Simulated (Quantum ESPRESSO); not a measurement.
# BN: band edges against volume, part 3 of 4

How do the gap and the masses of BN follow its volume? The cell was relaxed beforehand at this level; its volume lies 13.3 % over that of the starting entry.

Quantum ESPRESSO 7.5; DFT PBEsol, scalar-relativistic, plane waves, GBRV ultrasoft pseudopotentials.

So far, gap (eV): step 4 (band edges, V/V0 = 1) 3.59; step 8 (cell volume +2.0 %) 3.69; step 10 (cell volume +4.0 %) 3.78; step 12 (cell volume -6.0 %) 3.26; step 14 (cell volume +6.0 %) 3.86.

**16. Cell, V/V0 = 0.96**

A run of this session that gave no result, listed at the end.

This step: DFT PBEsol, scalar-relativistic, plane waves, GBRV ultrasoft pseudopotentials (Quantum ESPRESSO 7.5).

The cell differs from the one that the last finished run ended in (a 2.505 → 2.471 Å, b 2.505 → 2.471 Å, c 3.854 → 3.611 Å, α 99.3 → 99.8°, β 99.5 → 100.0°).

relax.in reads:

```
&CONTROL
  calculation   = 'vc-relax'
  prefix        = 'x'
  outdir        = './tmp'
  pseudo_dir    = './pseudo'
  tprnfor       = .true.
  tstress       = .true.
  forc_conv_thr = 1.5d-04
  etot_conv_thr = 1.0d-06
  nstep         = 40
/
&SYSTEM
  ibrav       = 0
  nat         = 2
  ntyp        = 2
  ecutwfc     = 45.0
  ecutrho     = 270.0
  occupations = 'smearing'
  smearing    = 'gaussian'
  degauss     = 0.001
/
&ELECTRONS
  conv_thr         = 1.0d-10
  mixing_beta      = 0.7
  electron_maxstep = 100
/
&IONS
/
&CELL
  press_conv_thr = 0.1
  cell_dofree    = 'shape'
/
ATOMIC_SPECIES
 B      10.8100  B.upf
 N      14.0070  N.upf
CELL_PARAMETERS angstrom
     2.470849337   -0.003090305   -0.002655286
    -1.230874280    2.142441626    0.002330607
    -0.623041373   -1.067390762    3.392766552
ATOMIC_POSITIONS crystal
 B      0.990817447   0.991210037  -0.006588145
 N      0.657333182   0.324675592   0.993393145
K_POINTS automatic
 8 8 8 0 0 0
```

Started as:

```sh
> OMP_NUM_THREADS=1 mpirun -n 4 pw.x -nk 4 -in relax.in > relax.out
```

What it wrote:

```text
[banner, memory and clock lines left out]
Program PWSCF v.7.5

     G-vector sticks info

     bravais-lattice index     =            0
     lattice parameter (alat)  =       4.6692  a.u.
     unit-cell volume          =     121.1079 (a.u.)^3
     number of atoms/cell      =            2
     number of atomic types    =            2
     number of electrons       =         8.00
     number of Kohn-Sham states=            8
     kinetic-energy cutoff     =      45.0000  Ry
     charge density cutoff     =     270.0000  Ry
     scf convergence threshold =      1.0E-10
     mixing beta               =       0.7000
     number of iterations used =            8  plain     mixing
     energy convergence thresh.=      1.0E-06
     force convergence thresh. =      1.5E-04
     press convergence thresh. =      1.0E-01
     Exchange-correlation= SLA  PW   PSX  PSC
                           (   1   4  10   8   0   0   0)
     nstep                     =           40

     celldm(1)=   4.669235  celldm(2)=   0.000000  celldm(3)=   0.000000
     celldm(4)=   0.000000  celldm(5)=   0.000000  celldm(6)=   0.000000

     crystal axes: (cart. coord. in units of alat)
               a(1) = (   0.999999  -0.001251  -0.001075 )
               a(2) = (  -0.498158   0.867086   0.000943 )
               a(3) = (  -0.252156  -0.431993   1.373116 )

     reciprocal axes: (cart. coord. in units 2 pi/alat)
               b(1) = (  1.001112  0.574762  0.364667 )
               b(2) = (  0.001834  1.153946  0.363377 )
               b(3) = (  0.000782 -0.000343  0.728307 )

     PseudoPot. # 1 for B  read from file:
     ./pseudo/B.upf
     Pseudo is Ultrasoft + core correction, Zval =  3.0
     Using radial grid of  781 points,  4 beta functions with:
                l(1) =   0
                l(2) =   0
                l(3) =   1
[...]
Q(r) pseudized with  8 coefficients,  rinner =    1.100   1.100   1.100

     PseudoPot. # 2 for N  read from file:
     ./pseudo/N.upf
     Pseudo is Ultrasoft + core correction, Zval =  5.0
     Using radial grid of  729 points,  4 beta functions with:
[...]
l(3) =   1
                l(4) =   1
     Q(r) pseudized with  8 coefficients,  rinner =    0.900   0.900   0.900

     atomic species   valence    mass     pseudopotential
     B                 3.00    10.81000     B ( 1.00)
     N                 5.00    14.00700     N ( 1.00)

     No symmetry found

   Cartesian axes

     site n.     atom                  positions (alat units)
         1        B      tau(   1) = (   0.4986984   0.8610711  -0.0091761  )
         2        N      tau(   2) = (   0.2451022  -0.1484393   1.3636435  )

     number of k points=   260  Gaussian smearing, width (Ry)=  0.0010

[...]
XML data file
     NEW-OLD atomic charge density approx. for the potential
     New effective cutoffs (rho, wfc):  282.18   47.21

     per-process dynamical memory:    16.4 Mb

     Self-consistent Calculation

[...]
Threshold (ethr) on eigenvalues was too large:
     Diagonalizing with lowered threshold

[...]
total energy              =     -26.64345474 Ry
[...]
iteration #  3     ecut=    45.00 Ry     beta= 0.70
     Davidson diagonalization with overlap
     ethr =  1.06E-12,  avg # of iterations =  2.1

     total energy              =     -26.64345474 Ry
     estimated scf accuracy    <          4.5E-12 Ry

     iteration #  4     ecut=    45.00 Ry     beta= 0.70
     Davidson diagonalization with overlap
     ethr =  1.00E-13,  avg # of iterations =  1.5

     End of self-consistent calculation

     Number of k-points >= 100: set verbosity='high' to print the bands.

     the Fermi energy is     5.3626 ev

!    total energy              =     -26.64345474 Ry
     estimated scf accuracy    <          5.0E-14 Ry
     smearing contrib. (-TS)   =      -0.00000000 Ry
     internal energy E=F+TS    =     -26.64345474 Ry

     The total energy is F=E-TS. E is the sum of the following terms:
     one-electron contribution =      -7.91755336 Ry
     hartree contribution      =       8.09866283 Ry
     xc contribution           =      -8.38352150 Ry
     ewald contribution        =     -18.44104271 Ry

     convergence has been achieved in   4 iterations

     Forces acting on atoms (cartesian axes, Ry/au):

     atom    1 type  1   force =    -0.00009140    0.00003781    0.00000094
     atom    2 type  2   force =     0.00009140   -0.00003781   -0.00000094

     Total force =     0.000140     Total SCF correction =     0.000000

     Computing stress (Cartesian axis) and pressure

          total   stress  (Ry/bohr**3)                   (kbar)     P=       12.12
[...]
0.00000104   0.00008280   0.00000033            0.15       12.18        0.05
  -0.00000053   0.00000033   0.00008239           -0.08        0.05       12.12

     Volume is kept fixed: isostatic pressure set to zero
     Message from routine bfgs:
     history already reset at previous step: exiting
     Energy error            =      1.9E-09 Ry
     Gradient error          =      9.1E-05 Ry/Bohr
     Cell gradient error     =      1.5E-01 kbar

     bfgs failed after   6 scf cycles and   5 bfgs steps, convergence not achieved
     (criteria: energy <  1.0E-06 Ry, force <  1.5E-04 Ry/Bohr, cell <  1.0E-01 kbar)

     End of BFGS Geometry Optimization

     Final enthalpy           =     -26.6434547371 Ry

     File ./tmp/x.bfgs deleted, as requested
Begin final coordinates
     new unit-cell volume =    121.10786 a.u.^3 (    17.94633 Ang^3 )
     density =      2.29627 g/cm^3

CELL_PARAMETERS (angstrom)
[...]
-1.245833096   2.169435138   0.002526190
  -0.631378613  -1.080878698   3.308878917

ATOMIC_POSITIONS (crystal)
B                0.9908570934        0.9911764784       -0.0065862097
N                0.6572935356        0.3247091506        0.9933912097
End final coordinates

     Writing config-only to output data dir ./tmp/x.save/ :
     XML data file

     XML data file, charge density, pseudopotentials, collected wavefunctions
```

Elapsed: 11 s, on 4 MPI ranks of Arm Neoverse V2, shared host; peak memory 0.1 GiB.

The run stopped before the relaxation met all its tests.

**17. Cell, V/V0 = 0.91**

A run of this session that gave no result, listed at the end.

The cell differs from the one that the last finished run ended in (a 2.505 → 2.427 Å, b 2.505 → 2.427 Å, c 3.854 → 3.547 Å, α 99.3 → 99.8°, β 99.5 → 100.0°).

Edit relax.in of step 16 so:

```diff
@@ -36,5 +36,5 @@
 CELL_PARAMETERS angstrom
-     2.470849337   -0.003090305   -0.002655286
-    -1.230874280    2.142441626    0.002330607
-    -0.623041373   -1.067390762    3.392766552
+     2.427185586   -0.003035694   -0.002608363
+    -1.209122817    2.104581350    0.002289421
+    -0.612031263   -1.048528307    3.332811090
 ATOMIC_POSITIONS crystal
```

What it wrote:

```text
[banner, memory and clock lines left out]
Program PWSCF v.7.5

     G-vector sticks info

     bravais-lattice index     =            0
     lattice parameter (alat)  =       4.5867  a.u.
     unit-cell volume          =     114.8002 (a.u.)^3
     number of atoms/cell      =            2
     number of atomic types    =            2
     number of electrons       =         8.00
     number of Kohn-Sham states=            8
     kinetic-energy cutoff     =      45.0000  Ry
     charge density cutoff     =     270.0000  Ry
     scf convergence threshold =      1.0E-10
     mixing beta               =       0.7000
     number of iterations used =            8  plain     mixing
     energy convergence thresh.=      1.0E-06
     force convergence thresh. =      1.5E-04
     press convergence thresh. =      1.0E-01
     Exchange-correlation= SLA  PW   PSX  PSC
                           (   1   4  10   8   0   0   0)
     nstep                     =           40

     celldm(1)=   4.586722  celldm(2)=   0.000000  celldm(3)=   0.000000
     celldm(4)=   0.000000  celldm(5)=   0.000000  celldm(6)=   0.000000

     crystal axes: (cart. coord. in units of alat)
               a(1) = (   0.999999  -0.001251  -0.001075 )
               a(2) = (  -0.498158   0.867086   0.000943 )
               a(3) = (  -0.252156  -0.431993   1.373116 )

     reciprocal axes: (cart. coord. in units 2 pi/alat)
               b(1) = (  1.001112  0.574762  0.364667 )
               b(2) = (  0.001834  1.153946  0.363377 )
               b(3) = (  0.000782 -0.000343  0.728307 )

     PseudoPot. # 1 for B  read from file:
     ./pseudo/B.upf
     Pseudo is Ultrasoft + core correction, Zval =  3.0
     Using radial grid of  781 points,  4 beta functions with:
                l(1) =   0
                l(2) =   0
                l(3) =   1
[...]
Q(r) pseudized with  8 coefficients,  rinner =    1.100   1.100   1.100

     PseudoPot. # 2 for N  read from file:
     ./pseudo/N.upf
     Pseudo is Ultrasoft + core correction, Zval =  5.0
     Using radial grid of  729 points,  4 beta functions with:
[...]
l(3) =   1
                l(4) =   1
     Q(r) pseudized with  8 coefficients,  rinner =    0.900   0.900   0.900

     atomic species   valence    mass     pseudopotential
     B                 3.00    10.81000     B ( 1.00)
     N                 5.00    14.00700     N ( 1.00)

     No symmetry found

   Cartesian axes

     site n.     atom                  positions (alat units)
         1        B      tau(   1) = (   0.4986984   0.8610711  -0.0091761  )
         2        N      tau(   2) = (   0.2451022  -0.1484393   1.3636435  )

     number of k points=   260  Gaussian smearing, width (Ry)=  0.0010

[...]
XML data file
     NEW-OLD atomic charge density approx. for the potential
     New effective cutoffs (rho, wfc):  295.69   50.30

     per-process dynamical memory:    15.8 Mb

     Self-consistent Calculation

[...]
Threshold (ethr) on eigenvalues was too large:
     Diagonalizing with lowered threshold

[...]
total energy              =     -26.64254074 Ry
[...]
iteration #  3     ecut=    45.00 Ry     beta= 0.70
     Davidson diagonalization with overlap
     ethr =  1.00E-13,  avg # of iterations =  1.0

     total energy              =     -26.64254074 Ry
     estimated scf accuracy    <          1.1E-12 Ry

     iteration #  4     ecut=    45.00 Ry     beta= 0.70
     Davidson diagonalization with overlap
     ethr =  1.00E-13,  avg # of iterations =  1.0

     End of self-consistent calculation

     Number of k-points >= 100: set verbosity='high' to print the bands.

     the Fermi energy is     6.1893 ev

!    total energy              =     -26.64254074 Ry
     estimated scf accuracy    <          7.9E-14 Ry
     smearing contrib. (-TS)   =      -0.00000000 Ry
     internal energy E=F+TS    =     -26.64254074 Ry

     The total energy is F=E-TS. E is the sum of the following terms:
     one-electron contribution =      -6.11503602 Ry
     hartree contribution      =       7.37119827 Ry
     xc contribution           =      -8.39518462 Ry
     ewald contribution        =     -19.50351837 Ry

     convergence has been achieved in   4 iterations

     Forces acting on atoms (cartesian axes, Ry/au):

     atom    1 type  1   force =    -0.00000445    0.00000238    0.00000247
     atom    2 type  2   force =     0.00000445   -0.00000238   -0.00000247

     Total force =     0.000008     Total SCF correction =     0.000000

     Computing stress (Cartesian axis) and pressure

          total   stress  (Ry/bohr**3)                   (kbar)     P=       30.71
[...]
0.00000006   0.00020877   0.00000053            0.01       30.71        0.08
  -0.00000090   0.00000053   0.00020874           -0.13        0.08       30.71

     Volume is kept fixed: isostatic pressure set to zero
     Message from routine bfgs:
     history already reset at previous step: exiting
     Energy error            =      6.1E-09 Ry
     Gradient error          =      4.4E-06 Ry/Bohr
     Cell gradient error     =      1.3E-01 kbar

     bfgs failed after   7 scf cycles and   6 bfgs steps, convergence not achieved
     (criteria: energy <  1.0E-06 Ry, force <  1.5E-04 Ry/Bohr, cell <  1.0E-01 kbar)

     End of BFGS Geometry Optimization

     Final enthalpy           =     -26.6425407379 Ry

     File ./tmp/x.bfgs deleted, as requested
Begin final coordinates
     new unit-cell volume =    114.80016 a.u.^3 (    17.01163 Ang^3 )
     density =      2.42244 g/cm^3

CELL_PARAMETERS (angstrom)
[...]
-1.242784120   2.166088922   0.002627479
  -0.631010954  -1.079546955   3.146233960

ATOMIC_POSITIONS (crystal)
B                0.9909093288        0.9911246725       -0.0065830241
N                0.6572413002        0.3247609565        0.9933880241
End final coordinates

     Writing config-only to output data dir ./tmp/x.save/ :
     XML data file

     XML data file, charge density, pseudopotentials, collected wavefunctions
```

Run time: 13 s. Hardware: 4 MPI ranks; peak memory 0.1 GiB.

The run stopped before the relaxation met all its tests.

(Continued in part 4 of 4.)

[Launcher and loader lines and one remark on files are left out of these logs.]

[Logs are printed without paths, hosts, clocks, repeated set-up lines and the standing remarks that a program may print on its own settings, such as how far it seeks lower states.]

[Hosts, paths, dates, database ids (printed as entryN), source tags and the programs' standing remarks are cut or masked in the printed files.]
